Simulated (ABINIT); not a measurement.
# Beyond one shot: CuCl (Nantokite), part 2 of 2

Wanted: G0W0 and self-consistent gaps of CuCl (Nantokite), with the cost of the cycles.

ABINIT 10.8.3; PBE and many-body steps on it, plane waves. Known limits of the many-body steps: not at the basis limit; d shell near the gap, gap tends to lie low; coarse k mesh.

So far. Step 17 (QSGW, cycle 5): Against the cycle before, the gap moves by +0.050 eV.

The database entry behind the starting cell differs from later determinations by our own check (0.1 to 0.3 % short, probably kX units), so it need not match the best structure at ambient conditions.

In doubt: a PseudoDojo file used here is known to give poor structures and forces, which bears on pressures, cells, forces and phonons.

## 20. QSGW, cycle 6

This step: QSGW on PBE, plane waves, norm-conserving pseudopotentials.

Input file run.abi:

```
acell 3*1.0 Angstrom
rprim 
  -0.000000000000 2.702850000000 2.702850000000
  2.702850000000 -0.000000000000 2.702850000000
  2.702850000000 2.702850000000 -0.000000000000
ntypat 2
znucl 29 17
natom 2
typat 1 2
xred 
  0.000000000000 0.000000000000 0.000000000000
  0.250000000000 0.250000000000 0.250000000000
pp_dirpath "pseudos"
pseudos "Cu.upf, Cl.upf"
ecut 42
ngkpt 4 4 4
nshiftk 1
shiftk 0 0 0
kptopt 1
chksymbreak 0
istwfk *1
occopt 1
irdwfk 1
optdriver 4
nband 77
gwcalctyp 28
ecutsigx 42
symsigma 0
nkptgw 8
kptgw 
  0.0000000000 0.0000000000 0.0000000000
  0.2500000000 0.0000000000 0.0000000000
  0.5000000000 0.0000000000 0.0000000000
  0.2500000000 0.2500000000 0.0000000000
  0.5000000000 0.2500000000 0.0000000000
  -0.2500000000 0.2500000000 0.0000000000
  0.5000000000 0.5000000000 0.0000000000
  -0.2500000000 0.5000000000 0.2500000000
bdgw 
  6 23
  6 23
  6 23
  6 23
  6 23
  6 23
  6 23
  6 23
ecuteps 5
irdscr 1
ppmodel 1
irdqps 1
rhoqpmix 0.3
indata_prefix "in"
outdata_prefix "out"
tmpdata_prefix "tmp"
```

Started as:

```console
> OMP_NUM_THREADS=1 mpirun -n 4 abinit run.abi > log
```

Run time: 1.9 min. Hardware: 4 MPI ranks of Arm Neoverse V2, shared host; peak memory 1.5 GiB.

Numbers from this step:

```yaml
quasiparticle_gap_on_the_mesh: 2.423 eV
gap_of_the_density_functional_on_the_mesh: 0.5333 eV
k_of_the_valence_top: 0, 0, 0
k_of_the_conduction_bottom: 0, 0, 0
least_direct_quasiparticle_gap_on_the_computed_points: 2.423 eV
```

Against the cycle before, the gap moves by −0.023 eV.

## 21. Screening, 4×4×4 mesh, 77 bands, screening to 136.1 eV

This step: RPA screening on PBE, plane waves, norm-conserving pseudopotentials.

Input file run.abi:

```
acell 3*1.0 Angstrom
rprim 
  -0.000000000000 2.702850000000 2.702850000000
  2.702850000000 -0.000000000000 2.702850000000
  2.702850000000 2.702850000000 -0.000000000000
ntypat 2
znucl 29 17
natom 2
typat 1 2
xred 
  0.000000000000 0.000000000000 0.000000000000
  0.250000000000 0.250000000000 0.250000000000
pp_dirpath "pseudos"
pseudos "Cu.upf, Cl.upf"
ecut 42
ngkpt 4 4 4
nshiftk 1
shiftk 0 0 0
kptopt 1
chksymbreak 0
istwfk *1
occopt 1
irdwfk 1
optdriver 3
nband 77
ecuteps 5
inclvkb 2
awtr 1
symchi 1
gwcalctyp 28
mbpt_sciss 2.179 eV
nqptdm 1
qptdm 
  0 0 0
indata_prefix "in"
outdata_prefix "out"
tmpdata_prefix "tmp"
```

Run time: 4 s. Hardware: 4 MPI ranks; peak memory 0.52 GiB; 16 s of CPU time.

Numbers from this step:

| Item | Value |
| --- | --- |
| ε∞ with local fields, on this mesh, along the program's q direction | 5.805 |
| the same without local fields | 6.114 |
| plasma frequency | 30.13 eV |
| plane waves in the screening matrix | 137 |

This screening uses the functional's bands under a rigid shift, the mean opening of the cycle before.

## 22. Screening, 4×4×4 mesh, 77 bands, screening to 136.1 eV

This step: RPA screening on PBE from quasiparticle energies and orbitals, plane waves, norm-conserving pseudopotentials.

Edit run.abi of step 21 so:

```diff
@@ -29,7 +29,13 @@
 symchi 1
+irdqps 1
 gwcalctyp 28
-mbpt_sciss 2.179 eV
-nqptdm 1
+nqptdm 7
 qptdm 
-  0 0 0
+  0.2500000000 0.0000000000 0.0000000000
+  0.5000000000 0.0000000000 0.0000000000
+  0.2500000000 0.2500000000 0.0000000000
+  0.5000000000 0.2500000000 0.0000000000
+  -0.2500000000 0.2500000000 0.0000000000
+  0.5000000000 0.5000000000 0.0000000000
+  -0.2500000000 0.5000000000 0.2500000000
 indata_prefix "in"
```

Input file mrgscr.stdin:

```
2
merged
q0_SCR
out_SCR
1
```

Started as:

```console
> OMP_NUM_THREADS=1 mpirun -n 4 abinit run.abi > log; mrgscr < mrgscr.stdin
```

The job ended after 11 s (4 MPI ranks; peak memory 0.6 GiB; 43 s of CPU time).

Numbers from this step:

```
plasma frequency                    : 30.13 eV
plane waves in the screening matrix : 137
```

This screening reads the quasiparticle levels of the cycle before.

## 23. QSGW, cycle 7

This step: QSGW on PBE, plane waves, norm-conserving pseudopotentials.

Edit run.abi of step 22 so:

```diff
@@ -23,12 +23,10 @@
 irdwfk 1
-optdriver 3
+optdriver 4
 nband 77
-ecuteps 5
-inclvkb 2
-awtr 1
-symchi 1
-irdqps 1
 gwcalctyp 28
-nqptdm 7
-qptdm 
+ecutsigx 42
+symsigma 0
+nkptgw 8
+kptgw 
+  0.0000000000 0.0000000000 0.0000000000
   0.2500000000 0.0000000000 0.0000000000
@@ -40,2 +38,16 @@
   -0.2500000000 0.5000000000 0.2500000000
+bdgw 
+  6 23
+  6 23
+  6 23
+  6 23
+  6 23
+  6 23
+  6 23
+  6 23
+ecuteps 5
+irdscr 1
+ppmodel 1
+irdqps 1
+rhoqpmix 0.3
 indata_prefix "in"
```

Started as:

```console
> OMP_NUM_THREADS=1 mpirun -n 4 abinit run.abi > log
```

Run time: 1.9 min. Hardware: 4 MPI ranks; peak memory 1.5 GiB; 7.5 min of CPU time.

Numbers from this step:

| Quantity | Value |
| --- | --- |
| quasiparticle gap on the mesh | 2.386 eV |
| gap of the density functional on the mesh | 0.5333 eV |
| k of the valence top | 0, 0, 0 |
| k of the conduction bottom | 0, 0, 0 |
| least direct quasiparticle gap on the computed points | 2.386 eV |

Against the cycle before, the gap moves by −0.037 eV.

## 24. Screening, 4×4×4 mesh, 77 bands, screening to 136.1 eV

This step: RPA screening on PBE, plane waves, norm-conserving pseudopotentials.

Input file run.abi:

```
acell 3*1.0 Angstrom
rprim 
  -0.000000000000 2.702850000000 2.702850000000
  2.702850000000 -0.000000000000 2.702850000000
  2.702850000000 2.702850000000 -0.000000000000
ntypat 2
znucl 29 17
natom 2
typat 1 2
xred 
  0.000000000000 0.000000000000 0.000000000000
  0.250000000000 0.250000000000 0.250000000000
pp_dirpath "pseudos"
pseudos "Cu.upf, Cl.upf"
ecut 42
ngkpt 4 4 4
nshiftk 1
shiftk 0 0 0
kptopt 1
chksymbreak 0
istwfk *1
occopt 1
irdwfk 1
optdriver 3
nband 77
ecuteps 5
inclvkb 2
awtr 1
symchi 1
gwcalctyp 28
mbpt_sciss 2.143 eV
nqptdm 1
qptdm 
  0 0 0
indata_prefix "in"
outdata_prefix "out"
tmpdata_prefix "tmp"
```

Elapsed: 4 s, on 4 MPI ranks; peak memory 0.52 GiB; 16 s of CPU time.

Numbers from this step:

| Quantity | Value |
| --- | --- |
| ε∞ with local fields, on this mesh, along the program's q direction | 5.844 |
| the same without local fields | 6.154 |
| plasma frequency | 30.13 eV |
| plane waves in the screening matrix | 137 |

This screening uses the functional's bands under a rigid shift, the mean opening of the cycle before.

## 25. Screening, 4×4×4 mesh, 77 bands, screening to 136.1 eV

This step: RPA screening on PBE from quasiparticle energies and orbitals, plane waves, norm-conserving pseudopotentials.

Edit run.abi of step 24 so:

```diff
@@ -29,7 +29,13 @@
 symchi 1
+irdqps 1
 gwcalctyp 28
-mbpt_sciss 2.143 eV
-nqptdm 1
+nqptdm 7
 qptdm 
-  0 0 0
+  0.2500000000 0.0000000000 0.0000000000
+  0.5000000000 0.0000000000 0.0000000000
+  0.2500000000 0.2500000000 0.0000000000
+  0.5000000000 0.2500000000 0.0000000000
+  -0.2500000000 0.2500000000 0.0000000000
+  0.5000000000 0.5000000000 0.0000000000
+  -0.2500000000 0.5000000000 0.2500000000
 indata_prefix "in"
```

mrgscr.stdin is that of step 22.

Started as:

```console
> OMP_NUM_THREADS=1 mpirun -n 4 abinit run.abi > log; mrgscr < mrgscr.stdin
```

The job ended after 11 s (4 MPI ranks; peak memory 0.6 GiB; 43 s of CPU time).

This step gave:

| Item | Value |
| --- | --- |
| plasma frequency | 30.13 eV |
| plane waves in the screening matrix | 137 |

This screening reads the quasiparticle levels of the cycle before.

## 26. QSGW, cycle 8

This step: QSGW on PBE, plane waves, norm-conserving pseudopotentials.

Edit run.abi of step 25 so:

```diff
@@ -23,12 +23,10 @@
 irdwfk 1
-optdriver 3
+optdriver 4
 nband 77
-ecuteps 5
-inclvkb 2
-awtr 1
-symchi 1
-irdqps 1
 gwcalctyp 28
-nqptdm 7
-qptdm 
+ecutsigx 42
+symsigma 0
+nkptgw 8
+kptgw 
+  0.0000000000 0.0000000000 0.0000000000
   0.2500000000 0.0000000000 0.0000000000
@@ -40,2 +38,16 @@
   -0.2500000000 0.5000000000 0.2500000000
+bdgw 
+  6 23
+  6 23
+  6 23
+  6 23
+  6 23
+  6 23
+  6 23
+  6 23
+ecuteps 5
+irdscr 1
+ppmodel 1
+irdqps 1
+rhoqpmix 0.3
 indata_prefix "in"
```

Started as:

```console
> OMP_NUM_THREADS=1 mpirun -n 4 abinit run.abi > log
```

It took 1.9 min on 4 MPI ranks; peak memory 1.5 GiB; 7.5 min of CPU time.

This step gave:

* quasiparticle gap on the mesh: 2.362 eV
* gap of the density functional on the mesh: 0.5333 eV
* k of the valence top: 0, 0, 0
* k of the conduction bottom: 0, 0, 0
* least direct quasiparticle gap on the computed points: 2.362 eV

Against the cycle before, the gap moves by −0.024 eV.

## 27. Screening, 4×4×4 mesh, 77 bands, screening to 136.1 eV

This step: RPA screening on PBE, plane waves, norm-conserving pseudopotentials.

Input file run.abi:

```
acell 3*1.0 Angstrom
rprim 
  -0.000000000000 2.702850000000 2.702850000000
  2.702850000000 -0.000000000000 2.702850000000
  2.702850000000 2.702850000000 -0.000000000000
ntypat 2
znucl 29 17
natom 2
typat 1 2
xred 
  0.000000000000 0.000000000000 0.000000000000
  0.250000000000 0.250000000000 0.250000000000
pp_dirpath "pseudos"
pseudos "Cu.upf, Cl.upf"
ecut 42
ngkpt 4 4 4
nshiftk 1
shiftk 0 0 0
kptopt 1
chksymbreak 0
istwfk *1
occopt 1
irdwfk 1
optdriver 3
nband 77
ecuteps 5
inclvkb 2
awtr 1
symchi 1
gwcalctyp 28
mbpt_sciss 2.120 eV
nqptdm 1
qptdm 
  0 0 0
indata_prefix "in"
outdata_prefix "out"
tmpdata_prefix "tmp"
```

Run time: 4 s. Hardware: 4 MPI ranks; peak memory 0.52 GiB.

This step gave:

| Quantity | Value |
| --- | --- |
| ε∞ with local fields, on this mesh, along the program's q direction | 5.869 |
| the same without local fields | 6.179 |
| plasma frequency | 30.13 eV |
| plane waves in the screening matrix | 137 |

This screening uses the functional's bands under a rigid shift, the mean opening of the cycle before.

## 28. Screening, 4×4×4 mesh, 77 bands, screening to 136.1 eV

This step: RPA screening on PBE from quasiparticle energies and orbitals, plane waves, norm-conserving pseudopotentials.

Edit run.abi of step 27 so:

```diff
@@ -29,7 +29,13 @@
 symchi 1
+irdqps 1
 gwcalctyp 28
-mbpt_sciss 2.120 eV
-nqptdm 1
+nqptdm 7
 qptdm 
-  0 0 0
+  0.2500000000 0.0000000000 0.0000000000
+  0.5000000000 0.0000000000 0.0000000000
+  0.2500000000 0.2500000000 0.0000000000
+  0.5000000000 0.2500000000 0.0000000000
+  -0.2500000000 0.2500000000 0.0000000000
+  0.5000000000 0.5000000000 0.0000000000
+  -0.2500000000 0.5000000000 0.2500000000
 indata_prefix "in"
```

mrgscr.stdin is that of step 25.

Started as:

```console
> OMP_NUM_THREADS=1 mpirun -n 4 abinit run.abi > log; mrgscr < mrgscr.stdin
```

It took 11 s on 4 MPI ranks; peak memory 0.6 GiB.

Numbers from this step:

```
plasma frequency                    : 30.13 eV
plane waves in the screening matrix : 137
```

This screening reads the quasiparticle levels of the cycle before.

## 29. QSGW, cycle 9

This step: QSGW on PBE, plane waves, norm-conserving pseudopotentials.

Edit run.abi of step 28 so:

```diff
@@ -23,12 +23,10 @@
 irdwfk 1
-optdriver 3
+optdriver 4
 nband 77
-ecuteps 5
-inclvkb 2
-awtr 1
-symchi 1
-irdqps 1
 gwcalctyp 28
-nqptdm 7
-qptdm 
+ecutsigx 42
+symsigma 0
+nkptgw 8
+kptgw 
+  0.0000000000 0.0000000000 0.0000000000
   0.2500000000 0.0000000000 0.0000000000
@@ -40,2 +38,16 @@
   -0.2500000000 0.5000000000 0.2500000000
+bdgw 
+  6 23
+  6 23
+  6 23
+  6 23
+  6 23
+  6 23
+  6 23
+  6 23
+ecuteps 5
+irdscr 1
+ppmodel 1
+irdqps 1
+rhoqpmix 0.3
 indata_prefix "in"
```

Started as:

```console
> OMP_NUM_THREADS=1 mpirun -n 4 abinit run.abi > log
```

The job ended after 1.9 min (4 MPI ranks; peak memory 1.5 GiB; 7.5 min of CPU time).

Numbers from this step:

| Quantity | Value |
| --- | --- |
| quasiparticle gap on the mesh | 2.353 eV |
| gap of the density functional on the mesh | 0.5333 eV |
| k of the valence top | 0, 0, 0 |
| k of the conduction bottom | 0, 0, 0 |
| least direct quasiparticle gap on the computed points | 2.353 eV |

Against the cycle before, the gap moves by −0.009 eV.

## 30. Side by side

Times are wall times on 4 MPI ranks of Arm Neoverse V2, shared host, good to a factor of about two. A run's time includes the screening step that it read.

```csv
run,mesh,bands,screening cutoff (eV),DFT gap (eV),gap on the mesh (eV),direct (eV),ε∞ used,time
G0W0,4×4×4,77,136.1,0.533,1.136,1.136,15.02,16 s
"QSGW, cycle 1",4×4×4,77,136.1,0.533,1.302,1.302,15.02,2.1 min
"QSGW, cycle 2",4×4×4,77,136.1,0.533,1.801,1.801,7.74,2.1 min
"QSGW, cycle 3",4×4×4,77,136.1,0.533,2.192,2.192,6.62,2.1 min
"QSGW, cycle 4",4×4×4,77,136.1,0.533,2.396,2.396,6.06,2.1 min
"QSGW, cycle 5",4×4×4,77,136.1,0.533,2.446,2.446,5.83,2.1 min
"QSGW, cycle 6",4×4×4,77,136.1,0.533,2.423,2.423,5.78,2.1 min
"QSGW, cycle 7",4×4×4,77,136.1,0.533,2.386,2.386,5.81,2.1 min
"QSGW, cycle 8",4×4×4,77,136.1,0.533,2.362,2.362,5.84,2.1 min
"QSGW, cycle 9",4×4×4,77,136.1,0.533,2.353,2.353,5.87,2.1 min
```

## 31. Outcome

| Item | Value |
| --- | --- |
| G0W0 | 1.136 eV |
| QSGW, cycle 1 | 1.302 eV |
| QSGW, cycle 2 | 1.801 eV |
| QSGW, cycle 3 | 2.192 eV |
| QSGW, cycle 4 | 2.396 eV |
| QSGW, cycle 5 | 2.446 eV |
| QSGW, cycle 6 | 2.423 eV |
| QSGW, cycle 7 | 2.386 eV |
| QSGW, cycle 8 | 2.362 eV |
| QSGW, cycle 9 | 2.353 eV |
| known limits | not at the basis limit; d shell near the gap, gap tends to lie low; coarse k mesh |

Only the bands that the input lists are updated; the others, empty or deep, keep the functional's energies or take a rigid shift. QSGW ends at 2.35 eV, +1.22 eV from G0W0, after 9 cycles that took 19 min beside the first screening; the last moved the gap by 0.009 eV. Bands and cutoff are finite, so the gap is not at the basis limit. The miss can reach some tenths of an eV and take either sign; the mesh is an error of its own. The 4×4×4 mesh is coarse for this cell, which bears on the long-range parts of exchange and screening. In the updated screening the q = 0 part is built from Kohn-Sham bands under a rigid shift, the other q from the quasiparticle levels. A d shell, filled or nearly so, lies near the gap. One-shot GW converges very slowly in bands there, not always from below, and on a semilocal start the gap tends to come out low; starts rich in exact exchange can overshoot instead.

[Paths, hosts, dates, memory and timing lines, banners, echoed tables and standing remarks are left out of the program output.]

[Logs are printed without paths, hosts, clocks, repeated set-up lines and the standing remarks that a program may print on its own settings, such as how far it seeks lower states.]

[Runs of the session that timed out or met a known fault of the program may be left out.]

[Hosts, paths, dates, database ids (printed as entryN), source tags and the programs' standing remarks are cut or masked in the printed files.]

[G0W0 gaps are taken among the corrected bands and points alone; a level outside them can change the order at an edge.]

[Where the unnamed code stands beside ABINIT at settings called matched, ABINIT's density can come from a denser mesh and the files from another edition; pairs whose starting gaps differed by over 0.03 eV were left out, so agreement reads better than it is.]
